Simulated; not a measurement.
# Calculated records

```xyz
20
Lattice="7.768 0.000 -0.033 0.000 8.671 0.000 -7.443 0.000 11.751" Properties=species:S:1:pos:R:3 pbc="T T T" subject="The energy per atom of Ga2I3 (P2_1/c)" method="plane-wave PAW DFT, r2SCAN; relaxation of a reference phase for chemical potentials; PAW set soft_1" program="unnamed code" settings="cutoff 500 eV, 4×3×3 k-mesh, smearing width 0.01 eV, PAW set soft 1" cost="1 run, 11 min in all on 4 threads of Arm Neoverse V2, shared host (the runs of this entry)" formation_energy_from_ga_alpha_ga_cmce_and_i_solid_i2_cmce="-0.468 eV/atom" volume_per_atom_start_and_end="39.53 and 39.47 Å³" cell_vectors_at_the_end_lengths="7.768, 8.671, 13.910 Å"
Ga   -3.225    3.503    6.582
Ga    4.225    1.214    2.289
Ga   -0.178    5.549    3.554
Ga    0.497    0.833    0.706
Ga   -0.172    7.839   11.012
Ga   -3.900    7.458    9.430
Ga    0.503    3.122    8.164
Ga    3.550    5.168    5.136
I     1.188    8.564    3.043
I     2.859    4.228    2.800
I     1.345    6.080    6.261
I     5.067    6.928    0.386
I    -2.534    4.444    8.919
I     6.673    2.871    1.013
I    -0.863    0.108    8.675
I    -2.626    7.207    4.830
I     2.951    1.464    6.889
I    -1.020    2.592    5.457
I    -4.742    1.744   11.333
I    -6.348    5.800   10.705
```

[Logs are printed without paths, hosts, clocks, repeated set-up lines and the standing remarks that a program may print on its own settings, such as how far it seeks lower states.]

[Hosts, paths, dates, database ids (printed as entryN), source tags and the programs' standing remarks are cut or masked in the printed files.]
